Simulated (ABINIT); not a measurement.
# KBr: shift of the fundamental gap against temperature, fitted and tested on a withheld row

System: KBr, 1 K and 1 Br in the cell, space group Fm-3m. Cell as run: a = 4.505, b = 4.505, c = 4.505 Å, angles 60.0, 60.0, 60.0°, 2 atoms. From the study “KBr: electron–phonon self-energy of the band edges in ABINIT”.

Method: DFT LDA, scalar-relativistic, plane waves, PseudoDojo norm-conserving pseudopotentials (ABINIT 10.8.3). Settings shared by all rows: cutoff 36 Ha, 24×24×24 k-mesh, fixed occupations, 4×4×4 q-mesh, fine mesh 24×24×24, 18 bands, sternheimer 1, zcut 0.01 eV, froehlich correction on. The last refinement of the mesh changed the shift by +11 meV, so the sum is not converged. The Fröhlich pole makes the plain sum converge as a + b/N at large N. The last two meshes, N = 16 and 24, extrapolate to a = -149 meV, against -173 meV with the analytic term on the densest mesh; coarser meshes do not yet follow the law. Without the analytic Fröhlich term at the zone centre the densest mesh gives -115 meV against -173 meV with it. The difference is the size of the analytic term on this mesh. Spin–orbit coupling is left out, which can shift and split bands of the heavier elements.

Non-adiabatic Allen-Heine-Cardona theory, fixed cell.

Computed values, one withheld:

```csv
temperature (K),shift of the fundamental gap (meV)
0,-173
100,-213
200,-312
300,-422
400,-536
500,?
600,-767
700,-883
800,-999
```

What shift of the fundamental gap should the row at temperature = 500 K hold? Fit a suitable law to the other rows.

**Law.** In a one-oscillator model the gap shift follows the Bose–Einstein number n = 1/(exp(Θ/T) − 1). A scan over Θ on the fitted rows gives the least misfit at Θ = 190 K, and the rest is a straight line in n. In symbols, ΔE = c0 + c1 n, with shift of the fundamental gap in meV.

**Fit.** Least squares on 8 rows: the means are 1.65049 for n and -538.125 for the value; the sums about the means are Sxx = 14.0245 and Sxy = -3104.83. So c1 = Sxy/Sxx = -221.39 and c0 = -538.125 − c1 × 1.65049 = -172.73.

```csv
temperature (K),n,computed,fit,computed − fit
0,0,-173,-172.7,-0.3
100,0.17587,-213,-211.7,-1.3
200,0.63063,-312,-312.3,0.3
300,1.1314,-422,-423.2,1.2
400,1.6447,-536,-536.9,0.9
600,2.6842,-767,-767.0,0.0
700,3.2068,-883,-882.7,-0.3
800,3.7303,-999,-998.6,-0.4
```

An adiabatic single oscillator would have c0 = c1/2 = -111 meV; the fit has c0 = -173 meV. The two need not agree: several modes take part, and in a polar crystal a non-adiabatic part adds to the shift at all temperatures.

**Prediction.** At temperature = 500 K, n = 2.1632, so the law predicts -651.6 meV. The computed value is -651 meV, within one unit of its last digit of the prediction. The row lies between fitted rows, so this is an interpolation. The miss is of the size of the rounding of the printed values.

Measured cost of this study's runs, whether or not they are used above (ABINIT, LDA, KBr, 2 atoms, cutoff 36 Ha, q-mesh 4×4×4), all on 4 MPI ranks of Arm Neoverse V2, shared host:

| run | k-mesh | dense mesh | wall time |
| --- | --- | --- | --- |
| phonons and first-order potentials by linear response | 4×4×4 | – | 7.5 min |
| electron-phonon self-energy | 24×24×24 | 24×24×24 | 84 s |

Each time is that of one step. Some steps read the files of earlier runs, which need not all be listed here.

[Launcher and loader lines and one remark on files are left out of these logs.]

[Logs are printed without paths, hosts, clocks, repeated set-up lines and the standing remarks that a program may print on its own settings, such as how far it seeks lower states.]

[Hosts, paths, dates, database ids (printed as entryN), source tags and the programs' standing remarks are cut or masked in the printed files.]
